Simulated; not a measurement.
# Phonon-limited resistivity of CrPdO2 (R-3m), part 3 of 4

Wanted: the electron–phonon coupling λ, α²F(ω) and the phonon-limited resistivity of CrPdO2 (R-3m), on meshes from cheap to dear.

DFT PBEsol, scalar-relativistic, plane waves, PAW.

So far. Step 3 (Tight relaxation): The largest force is now 4.6e-4 eV/Å and the largest stress component 0.0016 GPa, small enough for phonons. Step 4 (Lattice stability: q 2×2×2, k 6×6×6): Among the solved wavevectors the lowest mode, translations apart, is 67.3 cm⁻¹, so these are real on this k mesh. The relaxed cell has a = 2.919, c = 17.927 Å (conventional setting).

### Step 5. Resistivity: q 2×2×2, k 6×6×6, scattering 12×12×12

The cheapest meshes give a first estimate and the cost of a run.

input.yaml

```yaml
crystal:
  lattice:
    - [1.4593995471, 0.8425847214, 5.9758005067]
    - [-1.4593995471, 0.8425847214, 5.9758005067]
    - [0.0, -1.6851694428, 5.9758005067]
  atoms:
    - { symbol: Cr, position: [0.5, 0.5, 0.5], spin: 2.48 }
    - { symbol: Pd, position: [0.0, 0.0, 0.0] }
    - { symbol: O, position: [0.8884321923, 0.8884321923, 0.8884321923] }
    - { symbol: O, position: [0.1115678077, 0.1115678077, 0.1115678077] }
kpoints:
  mp_grid: { grid: [6, 6, 6] }
hamiltonian:
  xc: pbesol
scf:
  occupations: { method: gaussian, width: 0.15 }
output:
  eigenvalues: true
  populations: true
magnetization:
  spin_polarized: true
phonons:
  method: dfpt
  qmesh: [2, 2, 2]
  temperatures: { t_max: 1000, t_step: 50 }
  qpath:
    path:
      - [[0.0, 0.0, 0.0], [0.5, 0.5, 0.5], [0.82007943, 0.17992057, 0.5]]
      - [[0.5, -0.17992057, 0.17992057], [0.5, 0.0, 0.0], [0.0, 0.0, 0.0], [0.33996028, -0.33996028, 0.0]]
      - [[0.66003972, 0.0, 0.33996028], [0.5, 0.0, 0.5], [0.0, 0.0, 0.0]]
    npoints: 10
  electrical_resistivity:
    mesh: [12, 12, 12]
    temperatures: [20.0, 50.0, 80.0, 100.0, 150.0, 200.0, 273.0, 300.0, 400.0, 500.0, 600.0, 800.0]
  electron_occupations: "off"
```

On the command line:

```sh
$ dft run input.yaml --threads 4 --pin off --max-ram 16384MiB --backend cpu --events-out ev --progress --plain --runs-dir out
```

Numbers of over 12 decimals in the logs are rounded to 6 here.

Log:

```text
[...]
Crystal: 4 atoms, lattice volume = 44.089 Å³
Basis set: ecut = 420 eV, 865 PW (Γ), exchange–correlation on 90×90×90 points (8 copies of the dense FFT grid, shifted against one another)
Bands: 28, of which v1, the nominal top of the filled ones, is band 22 counted from 1 (21 counted from 0)
Symmetry: 12 space group operations
[...]
k-points: 32 of 216
[...]
Starting moments: Σ|m| = 2.48 μB on 1 of 4 sites
[...]
SCF 1 converged in 12 iterations: F = -11377.937456 eV  dr2 = 2.46e-9
[...]
SCF iter   8: F=-11377.937456 eV  HF=-11377.937456 eV  |F-HF|=1.82e-12  |Δ(HF+E_count)|=  1.82e-12  Δρ=2.60e-8 (↑2.60e-8 ↓2.45e-8)  dr2=1.65e-12  dr2_m=1.46e-14  M=2.939 μB ∫|m|=2.989 μB  ethr=1.00e-12  ⟨swp⟩=3.4  Hψ=6066  notcnv=0
SCF 2 converged in 8 iterations: F = -11377.937456 eV  dr2 = 1.65e-12
[...]
SCF iter   6: F=-11377.937456 eV  HF=-11377.937456 eV  |F-HF|=3.64e-12  |Δ(HF+E_count)|=  7.28e-12  Δρ=9.92e-8 (↑7.60e-8 ↓9.92e-8)  dr2=8.95e-12  dr2_m=3.17e-13  M=2.939 μB ∫|m|=2.989 μB  ethr=1.00e-12  ⟨swp⟩=1.0  Hψ=3840  notcnv=0
SCF 3 converged in 6 iterations: F = -11377.937456 eV  dr2 = 8.95e-12
[...]
SCF iter   8: F=-11377.937456 eV  HF=-11377.937456 eV  |F-HF|=1.82e-12  |Δ(HF+E_count)|=  1.82e-12  Δρ=2.70e-8 (↑2.70e-8 ↓2.50e-8)  dr2=1.72e-12  dr2_m=1.42e-14  M=2.939 μB ∫|m|=2.989 μB  ethr=1.00e-12  ⟨swp⟩=1.0  Hψ=3840  notcnv=0
SCF 4 converged in 8 iterations: F = -11377.937456 eV  dr2 = 1.72e-12
[...]
SCF converged after 8 iterations
Magnetization: 2.9385 μB (23.4693 up, 20.5307 down)
Absolute magnetization: 2.9898 μB (∫|ρ↑−ρ↓|, with the PAW one-centre terms)
[...]
Per-site moments (μB) at R_I (Å): [(2.270202, 0.805749), (0.077780, 0.825050), (0.010998, 0.805749), (0.010998, 0.805749)]
Free energy (F): -11377.937456 eV
[...]
Internal energy: -11377.926584 eV  (E = F + TS)
E sigma→0 (E₀):  -11377.932020 eV
Entropy (-TS):   -0.010873 eV (-2.718 meV/atom)
Fermi energy:    14.054276 eV
[...]
--- Band table (eV; the first three rows and the last of 64) ---
  k-point 0 ↑: bands = [... 18 lower, 11.7455, 12.4617, 12.4617, 12.9368, 12.9368, 13.3790, 16.8991, 17.1495, ... 2 higher]
  k-point 1 ↑: bands = [... 18 lower, 12.1689, 12.1851, 12.4784, 13.1245, 13.4612, 13.5086, 16.5555, 16.9801, ... 2 higher]
  k-point 2 ↑: bands = [... 18 lower, 12.3817, 12.5993, 13.1451, 13.4275, 13.7760, 13.8828, 16.3239, 16.8147, ... 2 higher]
  k-point 31 ↓: bands = [... 18 lower, 11.8253, 13.3886, 13.3886, 15.5947, 15.5947, 16.6076, 18.1707, 18.2516, ... 2 higher]
[...]
ASR residual: 2.733e-5 → 0.000e0 eV/Å²; symmetrization residual: 2.272e-7 eV/Å²
  ASR residual per site (eV/Å²): 2.73e-5 2.54e-5 2.13e-5 2.13e-5
[...]
--- Phonons (arbitrary-q DFPT): 4 irreducible q on the 2×2×2 mesh ---
[...]
interpolated dispersion: 73 rows × 12 modes
[...]
--- Electrical resistivity: potentials and phonons of a 2×2×2 supercell ---
  scattering by harmonic phonons alone, with no dipole-dipole term; scattering by other electrons, impurities, surfaces and spin disorder is left out, and so is spin–orbit coupling
  the resistivity is that of a variational response, whose dependence on the energy is improved iteratively
  at the Fermi level of each mesh (of a tensor a third of its trace):
           mesh   spin    states/(eV spin)  plasma energy (eV)         λ      λ_tr    ħω_log (meV)
       12×12×12     up              0.3409              2.2006    0.0672    0.0739          24.572
       12×12×12   down              0.3831              2.3871    0.1011    0.1108          28.282
          6×6×6     up              0.6467              1.3546    0.1882    0.2012          40.196
          6×6×6   down              0.3135              1.9541    0.0911    0.1155          29.109
          3×3×3     up              2.5422              2.3021    0.8250    0.7439          36.515
          3×3×3   down              0.3802              2.5327    0.2206    0.2246          17.427
  resistivity on the deck's mesh, µΩ·cm:
     T (K)       trace/3  mesh converged            xx            yy            zz    lowest order   relaxation time
     20.00     1.2356e-2              no     1.3554e-3     1.3554e-3     3.4358e-2       2.8029e-2         1.7549e-2
     50.00      1.0288e0              no     2.0126e-1     2.0126e-1      2.6839e0        1.4764e0          1.0193e0
     80.00      3.7085e0              no     7.6612e-1     7.6612e-1      9.5933e0        4.3767e0          3.5710e0
    100.00      5.8277e0              no      1.2051e0      1.2051e0      1.5073e1        6.5941e0          5.5858e0
    150.00      1.1813e1              no      2.3960e0      2.3960e0      3.0647e1        1.3036e1          1.1286e1
    200.00      1.8833e1              no      3.7214e0      3.7214e0      4.9055e1        2.0791e1          1.7964e1
    273.00      3.0332e1              no      5.8222e0      5.8222e0      7.9351e1        3.3729e1          2.8876e1
    300.00      3.4779e1              no      6.6265e0      6.6265e0      9.1083e1        3.8838e1          3.3092e1
    400.00      5.1602e1              no      9.6640e0      9.6641e0      1.3548e2        5.9024e1          4.9043e1
    500.00      6.8725e1              no      1.2760e1      1.2760e1      1.8065e2        8.1277e1          6.5296e1
    600.00      8.6088e1              no      1.5907e1      1.5907e1      2.2645e2        1.0578e2          8.1796e1
    800.00      1.2166e2              no      2.2412e1      2.2412e1      3.2016e2        1.6017e2          1.1566e2
  mean free path at 20 K (of a tensor a third of its trace): 143080 nm by what each carries, 102290 by the Fermi surface alone
[...]
Hall coefficient in a weak field at 50 K (a third of the trace): -3.477e-10 m³/C (as a tensor it moves by 18.0 % between the two finest meshes); by each state's relaxation time: (none: it, or that of a finer mesh, parts from a neighbouring mesh's by over half of the finer one's); by a constant relaxation time: -7.067e-11 m³/C
[...]
the resistivity times a path that all electrons share, by the Fermi surface of the deck's mesh alone (a third of the trace): 7.054e-15 Ω·m²
  not converged in the mesh (λ; λ_tr; the resistivity at 20 K by 158.32 %; the resistivity at 50 K by 129.50 %; the resistivity at 80 K by 147.36 %; the resistivity at 100 K by 156.22 %; the resistivity at 150 K by 166.73 %; the resistivity at 200 K by 169.45 %; the resistivity at 273 K by 167.86 %; the resistivity at 300 K by 166.71 %; the resistivity at 400 K by 162.73 %; the resistivity at 500 K by 160.52 %; the r [...]
  vibrations of 8 cells: unjudged by the run; compare a larger repeat
  the changes of the potential over all sites missed a rigid shift's by 0.00 % (the site terms' by 0.01 %)
  between the force constants' wavevectors the phonons are obtained by Fourier interpolation alone: phonons.electron_occupations is off
--- Löwdin populations: 4 sites ---
  site symbol       q [e]    m [muB]
     0     Cr     12.9198     2.7151
     1     Pd     17.0904     0.0806
     2      O      6.7639     0.0293
     3      O      6.7639     0.0293
  spilling = 0.010499 (of n_electrons = 44.000000)
```

The job ended after 10 min (4 threads of Arm Neoverse V1, shared host; peak memory 1.9 GiB; 39 min of CPU time).

Numbers from this step:

* resistivity at 300 K: 34.78 μΩ cm, mean of the axes
* resistivity times mean free path: 17.3, 17.3, 177 × 10⁻¹⁶ Ω m² (xx, yy, zz)
* coupling constant λ, spin up: 0.06723
* coupling constant λ, spin down: 0.1011
* log mean phonon energy ħω_log, spin up: 24.57 meV
* log mean phonon energy ħω_log, spin down: 28.28 meV
* density of states at the Fermi level, spin up: 0.3409 states/eV a spin and cell
* density of states at the Fermi level, spin down: 0.3831 states/eV a spin and cell
* transport coupling constant λ_tr, spin up: 0.07475, 0.07475, 0.0721 (xx, yy, zz)
* transport coupling constant λ_tr, spin down: 0.1095, 0.1095, 0.1135 (xx, yy, zz)
* Drude plasma energy, spin up: 2.689, 2.689, 0.2597 eV (xx, yy, zz)
* Drude plasma energy, spin down: 2.83, 2.83, 1.04 eV (xx, yy, zz)

Some points of the scattering mesh along the symmetry lines, up to three branches each (those of largest λ), at most 39 rows; the frequencies are those of the scattering step, which can differ from the solved and plainly interpolated ones; single rows converge slowly. Mode couplings:

```tsv
q1	q2	q3	branch	ħω (meV)	λ_q	half width (meV)
0.3333	0.3333	0.3333	1	6.24	0.0113	5.01e-4
0.3333	0.3333	0.3333	6	33.92	0.0182	0.0238
0.3333	0.3333	0.3333	11	78.39	0.103	0.716
0.4167	0	0	2	18.7	0.00498	0.00198
0.4167	0	0	5	28.87	0.00532	0.00504
0.4167	0	0	12	78.02	0.0103	0.0711
0.0833	0	0	2	5.09	0.0117	3.44e-4
0.0833	0	0	3	7.96	0.0125	8.99e-4
0.0833	0	0	12	80.74	0.0164	0.122
0.3333	0	0.3333	1	13.29	0.00759	0.00152
0.3333	0	0.3333	9	64.14	0.00991	0.0464
0.3333	0	0.3333	11	75.36	0.00824	0.0532
```

By its own test the run is not converged in the mesh. λ = 0.0852 and 34.8 μΩ cm at 300 K. The run's own test puts 167 % between its two finest meshes on the component of the resistivity at 300 K that moves most, so it is not converged. By the run's own test λ of one spin channel moves by 180 % between its two finest scattering meshes.

(Part 3 of 4 ends here.)

[Logs are printed without paths, hosts, clocks, repeated set-up lines and the standing remarks that a program may print on its own settings, such as how far it seeks lower states.]

[Hosts, paths, dates, database ids (printed as entryN), source tags and the programs' standing remarks are cut or masked in the printed files.]
